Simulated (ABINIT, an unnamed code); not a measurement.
# BeSe (F-43m): bands and cutoff in G0W0 with ABINIT, part 2 of 2

Wanted: a converged G0W0 gap of BeSe (F-43m), or an estimate of the limit.

ABINIT 10.8.3.22 (patched build); PBE and many-body steps on it, plane waves. Known limits of the many-body steps: not at the basis limit; exchange with frozen shells missing; no spin-orbit coupling; coarse k mesh.

So far. Step 3 (Screening, 4×4×4 mesh, 19 bands, screening to 62.6 eV): Local fields lower ε∞ by 11 %. On a Γ-centred mesh this coarse the value itself is usually too large, while a short band sum pulls it down. Step 4 (19 bands, 62.6 eV): The gap on the mesh goes from 2.54 eV to 4.27 eV, a correction of +1.73 eV.

The database entry behind the starting cell differs from later determinations by our own check (about 1.3 % short), so it need not match the best structure at ambient conditions.

**6. 40 bands, 114.3 eV**

This step: G0W0 on PBE, plane waves, norm-conserving pseudopotentials.

File run.abi:

```
acell 3*1.0 Angstrom
rprim 
  0.000000000000 2.535000000000 2.535000000000
  2.535000000000 -0.000000000000 2.535000000000
  2.535000000000 2.535000000000 -0.000000000000
ntypat 2
znucl 4 34
natom 2
typat 1 2
xred 
  0.000000000000 0.000000000000 0.000000000000
  0.250000000000 0.250000000000 0.250000000000
pp_dirpath "pseudos"
pseudos "Be.upf, Se.upf"
ecut 39
ngkpt 4 4 4
nshiftk 1
shiftk 0 0 0
kptopt 1
chksymbreak 0
istwfk *1
occopt 1
irdwfk 1
optdriver 4
nband 40
gwcalctyp 0
ecutsigx 39
symsigma 1
nkptgw 2
kptgw 
  0.0000000000 0.0000000000 0.0000000000
  0.5000000000 0.5000000000 0.0000000000
bdgw 
  8 14
  9 12
ecuteps 4.2
irdscr 1
ppmodel 1
indata_prefix "in"
outdata_prefix "out"
tmpdata_prefix "tmp"
```

Run with:

```console
$ abinit run.abi > log
```

Numbers of over 12 decimals in the logs are rounded to 6 here.

Output:

```text
.Version 10.8.3.22 of ABINIT. v10.8.2 released Aug 2026.

 Symmetries : space group F-4 3 m (#216); Bravais cF (face-center cubic)
[... echo of the input left out ...]
== DATASET  1 ==================================================================
-   mpi_nproc: 1, omp_nthreads: -1 (-1 if OMP is not activated)

--- !DatasetInfo
iteration_state: {dtset: 1, }
dimensions: {natom: 2, nkpt: 8, mband: 40, nsppol: 1, nspinor: 1, nspden: 1, mpw: 2637, }
cutoff_energies: {ecut:  39.0, pawecutdg:  -1.0, }
electrons: {nelect:   2.00000000E+01, charge:   0.00000000E+00, occopt:   1.00000000E+00, tsmear:   1.00000000E-02, }

 SIGMA: Calculation of the GW corrections

 Based on a program developped by R.W. Godby, V. Olevano, G. Onida, and L. Reining.
 Incorporated in ABINIT by V. Olevano, G.-M. Rignanese, and M. Torrent.
.Using double precision arithmetic ; gwpc =  8

[... cell and pseudopotentials left out ...]
--------------------------------------------------------------------------------

 ==== K-mesh for the wavefunctions ====
 Number of points in the irreducible wedge :     8
[... list of points left out ...]
 Together with 24 symmetry operations and time-reversal symmetry
 yields    64 points in the full Brillouin Zone.

 ==== Q-mesh for screening function ====
 Number of points in the irreducible wedge :     8
[... list of points left out ...]
 Together with 24 symmetry operations and time-reversal symmetry
 yields    64 points in the full Brillouin Zone.

 vcoul_init : cutoff-mode = AUXILIARY_FUNCTION
 q-points for optical limit:   1
     1)      0.000010    0.000020    0.000030
 setmesh: FFT mesh size selected  =    40x   40x   40
          total number of points  =        64000

 Number of electrons calculated from density =   20.0000; Expected =   20.0000
[...]
number of omega for Sigma on real axis              0
 max omega for Sigma on real axis  [eV]           0.00
 zcut for avoiding poles [eV]                     0.10

 EPSILON^-1 parameters (SCR file):
 dimension of the eps^-1 matrix on file             89
 dimension of the eps^-1 matrix used                89
 number of plane-waves for wavefunctions          2637
 number of bands                                    40
 number of q-points in IBZ                           8
 number of frequencies                               2
 number of real frequencies                          1
 number of imag frequencies                          1

 matrix elements of self-energy operator (all in [eV])

 Perturbative Calculation

--- !SelfEnergy_ee
iteration_state: {dtset: 1, }
kpoint     : [   0.000,    0.000,    0.000, ]
spin       : 1
KS_gap     :    4.698
QP_gap     :    6.422
Delta_QP_KS:    1.724
data: !SigmaeeData |
     Band     E0 <VxcDFT>   SigX SigC(E0)      Z dSigC/dE  Sig(E)    E-E0       E
        8   4.095 -14.348 -18.023   2.201   0.813  -0.230 -15.546  -1.199   2.896
        9   4.095 -14.348 -18.023   2.201   0.813  -0.230 -15.546  -1.199   2.896
       10   4.095 -14.348 -18.023   2.201   0.813  -0.230 -15.546  -1.199   2.896
[...]
--- !SelfEnergy_ee
iteration_state: {dtset: 1, }
kpoint     : [   0.500,    0.500,    0.000, ]
spin       : 1
KS_gap     :    5.347
QP_gap     :    7.062
Delta_QP_KS:    1.715
data: !SigmaeeData |
     Band     E0 <VxcDFT>   SigX SigC(E0)      Z dSigC/dE  Sig(E)    E-E0       E
[...]
11   6.631  -9.438  -5.262  -3.601   0.829  -0.206  -8.961   0.477   7.108
       12   8.295 -10.266  -5.601  -3.736   0.824  -0.213  -9.500   0.766   9.061

== END DATASET(S) ==============================================================
================================================================================

 -outvars: echo values of variables after computation  --------
           etotal      0.0000000000E+00
            nband          40
             nkpt           8
          spgroup         216
 [... the other variables as echoed above ...]

 Calculation completed.
```

Numbers from this step:

```
G0W0 gap on the points computed              : 4.212 eV
starting gap on the mesh                     : 2.536 eV
k of the valence top                         : 0, 0, 0
k of the conduction bottom                   : 0.5, 0.5, 0
Z at the valence top                         : 0.813
Z at the conduction bottom                   : 0.829
least direct G0W0 gap on the computed points : 6.422 eV
```

Against G0W0 in ABINIT (4×4×4 mesh, 19 bands, screening to 62.6 eV, Godby-Needs plasmon pole), the gap moves by −0.054 eV.

**7. Screening, 4×4×4 mesh, 83 bands, screening to 176.9 eV**

This step: RPA screening on PBE, plane waves, norm-conserving pseudopotentials.

run.abi: that of step 6 with these lines changed.

```diff
@@ -23,17 +23,8 @@
 irdwfk 1
-optdriver 4
-nband 40
-gwcalctyp 0
-ecutsigx 39
-symsigma 1
-nkptgw 2
-kptgw 
-  0.0000000000 0.0000000000 0.0000000000
-  0.5000000000 0.5000000000 0.0000000000
-bdgw 
-  8 14
-  9 12
-ecuteps 4.2
-irdscr 1
-ppmodel 1
+optdriver 3
+nband 83
+ecuteps 6.5
+inclvkb 2
+awtr 1
+symchi 1
 indata_prefix "in"
```

Run with:

```console
$ abinit run.abi > log
```

Output:

```text
.Version 10.8.3.22 of ABINIT. v10.8.2 released Aug 2026.

 Symmetries : space group F-4 3 m (#216); Bravais cF (face-center cubic)
[... echo of the input left out ...]
== DATASET  1 ==================================================================
-   mpi_nproc: 1, omp_nthreads: -1 (-1 if OMP is not activated)

--- !DatasetInfo
iteration_state: {dtset: 1, }
dimensions: {natom: 2, nkpt: 8, mband: 83, nsppol: 1, nspinor: 1, nspden: 1, mpw: 2637, }
cutoff_energies: {ecut:  39.0, pawecutdg:  -1.0, }
[...]
--------------------------------------------------------------------------------
[... chi0 elements left out ...]
 For q-point:  0.000010 0.000020 0.000030
  dielectric constant =   6.9087
  dielectric constant without local fields =   7.8916

  Average fulfillment of the sum rule on Im[epsilon] for q-point    1 :     62.69  [%]
[... wings left out ...]
  q-point number  2        q = ( 0.250000, 0.000000, 0.000000) [r.l.u.]
--------------------------------------------------------------------------------
[... chi0 elements left out ...]
  Average fulfillment of the sum rule on Im[epsilon] for q-point    2 :     75.40  [%]

 [... 6 further q-points ...]
```

Numbers from this step:

```yaml
eps_infinity_with_local_fields_on_this_mesh_along_the_program_s_q_direction: 6.909
the_same_without_local_fields: 7.892
plasma_frequency: 29.09 eV
plane_waves_in_the_screening_matrix: 169
```

**8. 83 bands, 176.9 eV**

This step: G0W0 on PBE, plane waves, norm-conserving pseudopotentials.

run.abi: that of step 7 with these lines changed.

```diff
@@ -23,8 +23,17 @@
 irdwfk 1
-optdriver 3
+optdriver 4
 nband 83
+gwcalctyp 0
+ecutsigx 39
+symsigma 1
+nkptgw 2
+kptgw 
+  0.0000000000 0.0000000000 0.0000000000
+  0.5000000000 0.5000000000 0.0000000000
+bdgw 
+  8 14
+  9 12
 ecuteps 6.5
-inclvkb 2
-awtr 1
-symchi 1
+irdscr 1
+ppmodel 1
 indata_prefix "in"
```

Run with:

```console
$ abinit run.abi > log
```

Output:

```text
.Version 10.8.3.22 of ABINIT. v10.8.2 released Aug 2026.

 Symmetries : space group F-4 3 m (#216); Bravais cF (face-center cubic)
[... echo of the input left out ...]
== DATASET  1 ==================================================================
-   mpi_nproc: 1, omp_nthreads: -1 (-1 if OMP is not activated)

--- !DatasetInfo
iteration_state: {dtset: 1, }
dimensions: {natom: 2, nkpt: 8, mband: 83, nsppol: 1, nspinor: 1, nspden: 1, mpw: 2637, }
cutoff_energies: {ecut:  39.0, pawecutdg:  -1.0, }
[...]
Band     E0 <VxcDFT>   SigX SigC(E0)      Z dSigC/dE  Sig(E)    E-E0       E
[...]
11   6.631  -9.438  -5.262  -3.848   0.828  -0.207  -9.166   0.272   6.903
       12   8.295 -10.266  -5.601  -4.034   0.823  -0.215  -9.746   0.520   8.815

== END DATASET(S) ==============================================================
================================================================================

 -outvars: echo values of variables after computation  --------
           etotal      0.0000000000E+00
            nband          83
             nkpt           8
          spgroup         216
 [... the other variables as echoed above ...]

 Calculation completed.
```

This step gave:

```yaml
g0w0_gap_on_the_points_computed: 4.328 eV
starting_gap_on_the_mesh: 2.536 eV
k_of_the_valence_top: 0, 0, 0
k_of_the_conduction_bottom: 0.5, 0.5, 0
least_direct_g0w0_gap_on_the_computed_points: 6.471 eV
```

Against G0W0 in ABINIT (4×4×4 mesh, 40 bands, screening to 114.3 eV, Godby-Needs plasmon pole), the gap moves by +0.116 eV.

**9. Side by side**

| run | mesh | bands | screening cutoff (eV) | DFT gap (eV) | gap on the mesh (eV) | direct (eV) | ε∞ used |
| --- | --- | --- | --- | --- | --- | --- | --- |
| 19 bands, 62.6 eV | 4×4×4 | 19 | 62.6 | 2.536 | 4.266 | 6.461 | 7.02 |
| 40 bands, 114.3 eV | 4×4×4 | 40 | 114.3 | 2.536 | 4.212 | 6.422 | 6.90 |
| 83 bands, 176.9 eV | 4×4×4 | 83 | 176.9 | 2.536 | 4.328 | 6.471 | 6.91 |

**10. Outcome**

```json
{
  "19 bands, 62.6 eV": "4.266 eV",
  "40 bands, 114.3 eV": "4.212 eV",
  "83 bands, 176.9 eV": "4.328 eV",
  "known limits": "not at the basis limit; exchange with frozen shells missing; no spin-orbit coupling; coarse k mesh"
}
```

What this shows: From the first rung to the last the gap moves by +0.06 eV. The gap turns back along the series, so no limit is drawn from it. In the G0W0 runs levels were corrected at 2 k points alone, so a gap called «on the mesh» is the least over those, and an edge elsewhere would be missed. The 4×4×4 mesh is coarse for this cell, which bears on the long-range parts of exchange and screening. The norm-conserving file of at least one element keeps a d shell over frozen s and p shells of the same row. Exchange with those shells is missing from the self-energy, an error of 0.3 to 0.9 eV in cases checked, whose sign depends on which edge lies on those atoms. The many-body steps are scalar-relativistic: spin-orbit coupling is not in them.

[Paths, hosts, dates, memory and timing lines, banners, echoed tables and standing remarks are left out of the program output.]

[Logs are printed without paths, hosts, clocks, repeated set-up lines and the standing remarks that a program may print on its own settings, such as how far it seeks lower states.]

[Runs of the session that timed out or met a known fault of the program may be left out.]

[Hosts, paths, dates, database ids (printed as entryN), source tags and the programs' standing remarks are cut or masked in the printed files.]

[G0W0 gaps are taken among the corrected bands and points alone; a level outside them can change the order at an edge.]

[Where the unnamed code stands beside ABINIT at settings called matched, ABINIT's density can come from a denser mesh and the files from another edition; pairs whose starting gaps differed by over 0.03 eV were left out, so agreement reads better than it is.]
